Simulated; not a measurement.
# ScBi (Fm-3m): the cell at rest

Wanted: the relaxed cell of ScBi (Fm-3m).

Calculated with an electronic-structure code; DFT PBEsol, scalar-relativistic, plane waves, PAW; PAW set soft_1.

This is a report of a sequence of runs, with most program output left out.

## (1) The structure

The structure is cubic, space group Fm-3m (No. 225). The conventional cell has a = 6.024 Å, b = 6.024 Å, c = 6.024 Å, α = 90.00°, β = 90.00°, γ = 90.00°. Sc has 6 Bi at 3.01 Å nearest. Nearest to Bi lie 6 Sc at 3.01 Å. Farther neighbours are not listed.

## (2) A coarse first look

A quick single point on a coarse mesh tells whether the cell has a gap and how far it is from rest, which sets the k mesh and smearing that follow.

The input, input.yaml:

```yaml
crystal:
  lattice:
    - [0.0, 3.0120973178, 3.0120973178]
    - [3.0120973178, 0.0, 3.0120973178]
    - [3.0120973178, 3.0120973178, 0.0]
  atoms:
    - { symbol: Sc, position: [0.5, 0.5, 0.5] }
    - { symbol: Bi, position: [0.0, 0.0, 0.0] }
kpoints:
  mp_grid: { grid: [6, 6, 6] }
hamiltonian:
  xc: pbesol
  pseudopotentials: { kind: paw, paw: { folder: soft_1 }, xc_functional: pbe }
scf:
  occupations: { method: gaussian, width: 0.1 }
output:
  forces: true
  stress: true
  eigenvalues: true
```

The run is started by

```sh
> dft run input.yaml --threads 4 --pin off --max-ram 10240MiB --backend cpu --events-out ev --progress --plain --runs-dir out
```

It took 0.56 s on 4 threads of Arm Neoverse V1, shared host; peak memory 0.32 GiB.

Numbers from this step:

```
pressure          : -2.451 GPa
volume per atom   : 27.33 Å³
gap on the k-mesh : 0 eV
```

The coarse mesh shows no gap and a pressure of -2.5 GPa.

## (3) Bringing the structure to rest

Harmonic phonons are second derivatives at a point where the forces vanish, and they are wanted at zero stress, so atoms and cell are relaxed first.

input.yaml, as its differences from that of step 2:

```diff
@@ -9,3 +9,3 @@
 kpoints:
-  mp_grid: { grid: [6, 6, 6] }
+  mp_grid: { grid: [12, 12, 12] }
 hamiltonian:
@@ -19 +19,6 @@
   eigenvalues: true
+relax:
+  adjacent_minimum: "off"
+  f_tol: 0.005
+  max_steps: 80
+  cell: { stress_tol: 0.05 }
```

The job ended after 5.8 s (4 threads; peak memory 0.41 GiB; 21 s of CPU time).

The steps of the relaxation:

```csv
step,energy less that of the first step (eV),largest force component (eV/Å),pressure (GPa),volume (Å³)
1,0.0000,0.0000,-2.47,54.66
2,-0.0098,0.0000,1.90,50.98
3,-0.0180,0.0000,-0.12,52.51
4,-0.0180,0.0000,-0.01,52.42
5*,-0.0179,0.0000,-0.01,52.42
```

Relaxation steps marked * repeat the geometry before them on a plane-wave basis chosen anew for their cell, so energy and pressure can jump there.

Forces are held to the 48 operations that the run works with; a distortion that breaks them can't arise in this run.

```csv
"conventional cell, symmetrised",before,after,change
a (Å),6.024,5.941,-1.4 %
b (Å),6.024,5.941,-1.4 %
c (Å),6.024,5.941,-1.4 %
volume (Å³/atom),27.33,26.21,-4.1 %
```

Final coordinates:

```cif
data_structure
_symmetry_space_group_name_H-M 'P 1'
_symmetry_Int_Tables_number 1
_cell_length_a 4.2008
_cell_length_b 4.2008
_cell_length_c 4.2008
_cell_angle_alpha 60.000
_cell_angle_beta 60.000
_cell_angle_gamma 60.000
_cell_volume 52.42
loop_
_atom_site_label
_atom_site_type_symbol
_atom_site_fract_x
_atom_site_fract_y
_atom_site_fract_z
_atom_site_occupancy
Sc1 Sc 0.50000 0.50000 0.50000 1
Bi2 Bi 0.00000 0.00000 0.00000 1
```

This step gave:

```yaml
pressure: -0.005288 GPa
volume_per_atom: 26.21 Å³
```

In this step the volume went from 27.33 to 26.21 Å³/atom.

## (4) Tight relaxation

Phonons need a cell at rest on their own settings, so the relaxation is repeated with tight tolerances on forces and stress on the k mesh and occupations of the first response run.

input.yaml, the sections that differ from step 3:

```yaml
crystal:
  lattice:
    - [0.0, 2.9704017169, 2.9704017169]
    - [2.9704017169, 0.0, 2.9704017169]
    - [2.9704017169, 2.9704017169, 0.0]
  atoms:
    - { symbol: Sc, position: [0.5, 0.5, 0.5] }
    - { symbol: Bi, position: [0.0, 0.0, 0.0] }
scf:
  occupations: { method: methfessel_paxton, width: 0.2 }
relax:
  adjacent_minimum: "off"
  f_tol: 0.001
  max_steps: 60
  cell: { stress_tol: 0.01 }
# kpoints, hamiltonian, output: as in step 3
```

Run time: 2.6 s. Hardware: 4 threads; peak memory 0.4 GiB; 9.2 s of CPU time.

Little changed from the start: no atom moved by 0.005 Å and no cell edge by 0.1 %.

This step gave:

| Item | Value |
| --- | --- |
| pressure | -0.009045 GPa |

The forces vanish by symmetry and the pressure is -0.009 GPa, within the tolerances set. The cell now holds 26.21 Å³/atom.

## (5) What came out

| Property | Result |
| --- | --- |
| space group after relaxation (within 0.01 Å) | Fm-3m |
| lattice constant a | 5.941 Å |
| lattice constant b | 5.941 Å |
| lattice constant c | 5.941 Å |
| volume per atom | 26.2 Å³ |

What this shows: The forces vanish by symmetry and the pressure is -0.009 GPa, within the tolerances set. The cell now holds 26.21 Å³/atom. The relaxation keeps the symmetry of its start, so it says nothing on stability against lower symmetry. Spin-orbit coupling is left out, which can matter for the heavy elements here. The PAW files were made for PBE and serve the other functionals too.

[Logs are printed without paths, hosts, clocks, repeated set-up lines and the standing remarks that a program may print on its own settings, such as how far it seeks lower states.]

[Hosts, paths, dates, database ids (printed as entryN), source tags and the programs' standing remarks are cut or masked in the printed files.]
